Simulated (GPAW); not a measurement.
# Magnetic state of MnAlGe from several starts, part 2 of 2

Aim: find out whether MnAlGe carries moments, and which collinear order costs least.

GPAW 26.7.0; PBE; plane waves with GPAW's PAW setups, scalar-relativistic.

So far, largest spin moment in the augmentation sphere (μB): step 2 (order 1, typed as ferro ++) 1.74; step 3 (start 2: antiferro +-) 2.07.

## 4. Start 3: antiferro q=(0,0,1/2) +-+-

An opposed order shows whether the pairs that it reverses prefer unlike signs.

The cell is doubled to 12 atoms to hold this order. Its mesh is chosen so that both cells sample the same points.

order3.py reads:

```python
import json
import numpy as np
from ase import Atoms
from ase.parallel import paropen, parprint
from gpaw import GPAW

atoms = Atoms(['Mn', 'Mn', 'Mn', 'Mn', 'Al', 'Al', 'Al', 'Al', 'Ge', 'Ge', 'Ge', 'Ge'],
    cell=[[3.914, 0.0, 0.0],
         [0.0, 3.914, 0.0],
         [0.0, 0.0, 11.866]],
    scaled_positions=[[0.0, 0.0, 0.0],
         [0.0, 0.0, 0.5],
         [0.5, 0.5, 0.0],
         [0.5, 0.5, 0.5],
         [0.5, 0.0, 0.3635],
         [0.5, 0.0, 0.8635],
         [0.0, 0.5, 0.1365],
         [0.0, 0.5, 0.6365],
         [0.5, 0.0, 0.14],
         [0.5, 0.0, 0.64],
         [0.0, 0.5, 0.36],
         [0.0, 0.5, 0.86]],
    pbc=True,
    magmoms=[3.5, -3.5, 3.5, -3.5, 0.0, 0.0, 0.0, 0.0, 0.0, 0.0, 0.0, 0.0])
atoms.calc = GPAW(mode={'name': 'pw', 'ecut': 550},
    xc='PBE',
    kpts={'size': (8, 8, 4), 'gamma': True},
    occupations={'name': 'fermi-dirac', 'width': 0.05},
    convergence={'density': 1e-05, 'energy': 1e-05},
    maxiter=200,
    symmetry={'tolerance': 1e-4},
    txt='order3.txt')
e = atoms.get_potential_energy(force_consistent=True)
res = {'free_energy': e, 'energy_sigma0': atoms.get_potential_energy(), 'fermi_energy': atoms.calc.get_fermi_level()}
res['moments'] = atoms.get_magnetic_moments().tolist()
res['total'] = atoms.get_magnetic_moment()
parprint('site moments (muB):', np.round(res['moments'], 3))
parprint(f"total moment: {res['total']:.3f} muB")
parprint(f'free energy: {e:.6f} eV')
atoms.calc.write('order3.gpw')
with paropen('results.json', 'w') as f:
    json.dump(res, f)
```

On the command line:

```bash
OMP_NUM_THREADS=1 mpirun -n 8 gpaw python order3.py > order3.log
```

The program printed:

```text
site moments (muB): [ 1.742 -1.741  1.741 -1.742  0.018 -0.018 -0.018  0.018 -0.026  0.026
  0.026 -0.026]
total moment: -0.000 muB
free energy: -73.998721 eV

--- order3.txt ---
Input parameters:
  mode=PW(ecut=550),
  convergence={'density': 1e-05, 'energy': 1e-05},
  kpts=MonkhorstPack(size=(8, 8, 4), gamma=True),
  maxiter=200,
  occupations=Occupations(name='fermi-dirac', width=0.05),
[...]
|         38 |         7.136 |     1.000 |         7.136 |     1.000 |
[...]
|         48 |         9.585 |     0.000 |         9.585 |     0.000 |
|         49 |        10.016 |     0.000 |        10.016 |     0.000 |
|         50 |        10.019 |     0.000 |        10.019 |     0.000 |
|        ... |               |           |               |           |
|         56 |        12.067 |     0.000 |        12.067 |     0.000 |

No gap
No difference between direct/indirect transitions

[key lines of the parts left out:]
Free energy:     -73.998721
Converged in 34 steps
dipole moment: (-56.532341, -56.532341, -53.474644)  # |e|*Ang
Fermi level: 8.489
```

Spin moment in the augmentation sphere by atom:

```csv
atom,spin moment in the augmentation sphere (μB)
Mn1,1.74
Mn2,-1.74
Mn3,1.74
Mn4,-1.74
Al5,0.02
Al6,-0.02
Al7,-0.02
Al8,0.02
Ge9,-0.03
Ge10,0.03
Ge11,0.03
Ge12,-0.03
```

Read from the output:

| Quantity | Value |
| --- | --- |
| magnetization | 0 μB |
| final state | antiferromagnetic |

It lies 7.24 meV a seeded atom over the first start, and its largest moment is 1.74 μB against 1.74 μB.

## 5. Start 4: antiferro q=(0,1/2,1/2) +-+-

An opposed order shows whether the pairs that it reverses prefer unlike signs.

The cell is doubled to 12 atoms to hold this order. Its mesh is chosen so that both cells sample the same points.

order4.py reads:

```python
import json
import numpy as np
from ase import Atoms
from ase.parallel import paropen, parprint
from gpaw import GPAW

atoms = Atoms(['Mn', 'Mn', 'Mn', 'Mn', 'Al', 'Al', 'Al', 'Al', 'Ge', 'Ge', 'Ge', 'Ge'],
    cell=[[3.914, 0.0, 0.0],
         [0.0, 7.828, 0.0],
         [0.0, 3.914, 5.933]],
    scaled_positions=[[0.0, 0.0, 0.0],
         [0.0, 0.5, 0.0],
         [0.5, 0.25, 0.0],
         [0.5, 0.75, 0.0],
         [0.5, 0.6365, 0.727],
         [0.5, 0.1365, 0.727],
         [0.0, 0.1135, 0.273],
         [0.0, 0.6135, 0.273],
         [0.5, 0.86, 0.28],
         [0.5, 0.36, 0.28],
         [0.0, 0.89, 0.72],
         [0.0, 0.39, 0.72]],
    pbc=True,
    magmoms=[3.5, -3.5, 3.5, -3.5, 0.0, 0.0, 0.0, 0.0, 0.0, 0.0, 0.0, 0.0])
atoms.calc = GPAW(mode={'name': 'pw', 'ecut': 550},
    xc='PBE',
    kpts={'size': (8, 4, 8), 'gamma': True},
    occupations={'name': 'fermi-dirac', 'width': 0.05},
    convergence={'density': 1e-05, 'energy': 1e-05},
    maxiter=200,
    symmetry={'tolerance': 1e-4},
    txt='order4.txt')
e = atoms.get_potential_energy(force_consistent=True)
res = {'free_energy': e, 'energy_sigma0': atoms.get_potential_energy(), 'fermi_energy': atoms.calc.get_fermi_level()}
res['moments'] = atoms.get_magnetic_moments().tolist()
res['total'] = atoms.get_magnetic_moment()
parprint('site moments (muB):', np.round(res['moments'], 3))
parprint(f"total moment: {res['total']:.3f} muB")
parprint(f'free energy: {e:.6f} eV')
atoms.calc.write('order4.gpw')
with paropen('results.json', 'w') as f:
    json.dump(res, f)
```

On the command line:

```bash
OMP_NUM_THREADS=1 mpirun -n 8 gpaw python order4.py > order4.log
```

The program printed:

```text
site moments (muB): [ 1.93  -1.93   1.93  -1.93   0.006 -0.006 -0.006  0.006 -0.013  0.013
  0.013 -0.013]
total moment: -0.000 muB
free energy: -73.703758 eV

--- order4.txt ---
Input parameters:
  mode=PW(ecut=550),
  convergence={'density': 1e-05, 'energy': 1e-05},
  kpts=MonkhorstPack(size=(8, 4, 8), gamma=True),
  maxiter=200,
  occupations=Occupations(name='fermi-dirac', width=0.05),
[...]
|         39 |         7.316 |     1.000 |         7.316 |     1.000 |
[...]
|         49 |        10.502 |     0.000 |        10.502 |     0.000 |
|         50 |        10.538 |     0.000 |        10.538 |     0.000 |
|         51 |        10.912 |     0.000 |        10.912 |     0.000 |
|        ... |               |           |               |           |
|         56 |        12.094 |     0.000 |        12.094 |     0.000 |

No gap
No difference between direct/indirect transitions


[key lines of the parts left out:]
Free energy:     -73.703758
Converged in 31 steps
dipole moment: (-56.513102, -51.204155, -53.408044)  # |e|*Ang
Fermi level: 8.385
```

This step gave:

| Item | Value |
| --- | --- |
| magnetization | 0 μB |
| final state | antiferromagnetic |
| largest moment | 1.930 μB |

It lies 81.0 meV a seeded atom over the first start, and its largest moment is 1.93 μB against 1.74 μB.

## 6. Run 5 (antiferro q=(1/2,1/2,1/2) +-+-)

An opposed order shows whether the pairs that it reverses prefer unlike signs.

The cell is doubled to 12 atoms to hold this order. Its mesh is chosen so that both cells sample the same points.

order5.py reads:

```python
import json
import numpy as np
from ase import Atoms
from ase.parallel import paropen, parprint
from gpaw import GPAW

atoms = Atoms(['Mn', 'Mn', 'Mn', 'Mn', 'Al', 'Al', 'Al', 'Al', 'Ge', 'Ge', 'Ge', 'Ge'],
    cell=[[7.828, 0.0, 0.0],
         [3.914, 3.914, 0.0],
         [3.914, 0.0, 5.933]],
    scaled_positions=[[0.0, 0.0, 0.0],
         [0.5, 0.0, 0.0],
         [0.0, 0.5, 0.0],
         [0.5, 0.5, 0.0],
         [0.8865, 0.0, 0.727],
         [0.3865, 0.0, 0.727],
         [0.6135, 0.5, 0.273],
         [0.1135, 0.5, 0.273],
         [0.11, 0.0, 0.28],
         [0.61, 0.0, 0.28],
         [0.39, 0.5, 0.72],
         [0.89, 0.5, 0.72]],
    pbc=True,
    magmoms=[3.5, -3.5, 3.5, -3.5, 0.0, 0.0, 0.0, 0.0, 0.0, 0.0, 0.0, 0.0])
atoms.calc = GPAW(mode={'name': 'pw', 'ecut': 550},
    xc='PBE',
    kpts={'size': (4, 8, 8), 'gamma': True},
    occupations={'name': 'fermi-dirac', 'width': 0.05},
    convergence={'density': 1e-05, 'energy': 1e-05},
    maxiter=200,
    symmetry={'tolerance': 1e-4},
    txt='order5.txt')
e = atoms.get_potential_energy(force_consistent=True)
res = {'free_energy': e, 'energy_sigma0': atoms.get_potential_energy(), 'fermi_energy': atoms.calc.get_fermi_level()}
res['moments'] = atoms.get_magnetic_moments().tolist()
res['total'] = atoms.get_magnetic_moment()
parprint('site moments (muB):', np.round(res['moments'], 3))
parprint(f"total moment: {res['total']:.3f} muB")
parprint(f'free energy: {e:.6f} eV')
atoms.calc.write('order5.gpw')
with paropen('results.json', 'w') as f:
    json.dump(res, f)
```

On the command line:

```bash
OMP_NUM_THREADS=1 mpirun -n 8 gpaw python order5.py > order5.log
```

The program printed:

```text
UserWarning: Initial realspace grid (45,30,40) inconsistent with symmetries.
UserWarning: Initial realspace grid (45,30,40) inconsistent with symmetries.
UserWarning: Initial realspace grid (45,30,40) inconsistent with symmetries.
UserWarning: Initial realspace grid (45,30,40) inconsistent with symmetries.
UserWarning: Initial realspace grid (45,30,40) inconsistent with symmetries.
[...]
|         39 |         7.302 |     1.000 |         7.302 |     1.000 |
[...]
|         49 |        10.077 |     0.000 |        10.077 |     0.000 |
|         50 |        10.250 |     0.000 |        10.250 |     0.000 |
|         51 |        11.174 |     0.000 |        11.174 |     0.000 |
|        ... |               |           |               |           |
|         56 |        12.730 |     0.000 |        12.730 |     0.000 |

No gap
No difference between direct/indirect transitions

[key lines of the parts left out:]
Free energy:     -73.523533
Converged in 39 steps
dipole moment: (-127.001430, -56.517536, -53.421542)  # |e|*Ang
Fermi level: 8.265
```

Read from the output:

| Quantity | Value |
| --- | --- |
| magnetization | 0 μB |
| final state | antiferromagnetic |
| largest moment | 1.677 μB |

It lies 126 meV a seeded atom over the first start, and its largest moment is 1.68 μB against 1.74 μB.

## 7. Order 6, typed as no spin polarisation

A run without seeds gives the energy of the state without moments.

nospin.py reads:

```python
import json
import numpy as np
from ase import Atoms
from ase.parallel import paropen, parprint
from gpaw import GPAW

atoms = Atoms(['Mn', 'Mn', 'Al', 'Al', 'Ge', 'Ge'],
    cell=[[3.914, 0.0, 0.0],
         [0.0, 3.914, 0.0],
         [0.0, 0.0, 5.933]],
    scaled_positions=[[0.0, 0.0, 0.0],
         [0.5, 0.5, 0.0],
         [0.5, 0.0, 0.727],
         [0.0, 0.5, 0.273],
         [0.5, 0.0, 0.28],
         [0.0, 0.5, 0.72]],
    pbc=True)
atoms.calc = GPAW(mode={'name': 'pw', 'ecut': 550},
    xc='PBE',
    kpts={'size': (8, 8, 8), 'gamma': True},
    occupations={'name': 'fermi-dirac', 'width': 0.05},
    convergence={'density': 1e-05, 'energy': 1e-05},
    maxiter=200,
    symmetry={'tolerance': 1e-4},
    txt='nospin.txt')
e = atoms.get_potential_energy(force_consistent=True)
res = {'free_energy': e, 'energy_sigma0': atoms.get_potential_energy(), 'fermi_energy': atoms.calc.get_fermi_level()}
parprint(f'free energy: {e:.6f} eV')
atoms.calc.write('nospin.gpw')
with paropen('results.json', 'w') as f:
    json.dump(res, f)
```

On the command line:

```bash
OMP_NUM_THREADS=1 mpirun -n 8 gpaw python nospin.py > nospin.log
```

The program printed:

```text
free energy: -36.413841 eV

--- nospin.txt ---
Input parameters:
  mode=PW(ecut=550),
  convergence={'density': 1e-05, 'energy': 1e-05},
  kpts=MonkhorstPack(size=(8, 8, 8), gamma=True),
  maxiter=200,
  occupations=Occupations(name='fermi-dirac', width=0.05),
  symmetry=Symmetry(tolerance=0.0001),
  xc=XC(name='PBE')

Diagonalizing LCAO Hamiltonian
Converting LCAO to pw mode
   .---------.
  /|         |
[...]
|          0 |       -70.515 |     2.000 |
|        ... |               |           |
|         14 |         5.924 |     2.000 |
|         15 |         5.924 |     2.000 |
|         16 |         6.233 |     2.000 |
|         17 |         7.071 |     2.000 |
[...]
|         27 |        12.087 |     0.000 |
|         28 |        12.474 |     0.000 |
|         29 |        12.741 |     0.000 |
|         30 |        12.741 |     0.000 |

No gap
No difference between direct/indirect transitions

[key lines of the parts left out:]
Free energy:     -36.413841
Converged in 14 steps
dipole moment: (-28.274596, -28.274596, -26.766569)  # |e|*Ang
Fermi level: 8.241
```

This step gave:

```
final state : non-magnetic (no spin polarisation)
```

It lies 300 meV a seeded atom over the first start.

## 8. Ranking

These are free energies at a smearing of 0.05 eV, so its entropy term is in the differences. They are divided by the number of seeded atoms, so that cells of unlike size compare. Wavevectors q in the names are fractions of the reciprocal vectors of the first run's cell.

Orders:

```csv
start,final state,typed order kept,energy over the lowest (meV a seeded atom),largest site moment (μB),net moment (μB a primitive cell),mesh matched
ferro ++,ferromagnetic,yes,0,1.743,3.423,yes
antiferro +-,antiferromagnetic,yes,174.3,2.074,0,yes
"antiferro q=(0,0,1/2) +-+-",antiferromagnetic,yes,7.239,1.742,0,yes
"antiferro q=(0,1/2,1/2) +-+-",antiferromagnetic,yes,80.98,1.93,0,yes
"antiferro q=(1/2,1/2,1/2) +-+-",antiferromagnetic,yes,126,1.677,2.70e-4,yes
no spin polarisation,non-magnetic,-,300,0,0,yes
```

## 9. Summary of results

```yaml
lowest_state_found: ferromagnetic (typed ferro ++)
largest_site_moment: 1.74 μB
next_state: antiferromagnetic, 7.24 meV a seeded atom higher
energy_gained_by_spin_polarisation: 300 meV a seeded atom
```

**Reading.** The lowest state found is ferromagnetic, reached from the start ferro ++, with moments up to 1.74 μB. The next state costs 7.2 meV a seeded atom. Only 6 starts are shown; other collinear patterns, canted and longer-period orders are not.

[Logs and program files are shortened in this print: banners, set-up blocks, solver, clock and traceback lines can be left out without a mark of their own.]

[Logs are printed without paths, hosts, clocks, repeated set-up lines and the standing remarks that a program may print on its own settings, such as how far it seeks lower states.]

[Hosts, paths, dates, database ids (printed as entryN), source tags and the programs' standing remarks are cut or masked in the printed files.]

[Where a cell is said to come from a database of computed structures, the database is the Materials Project.]
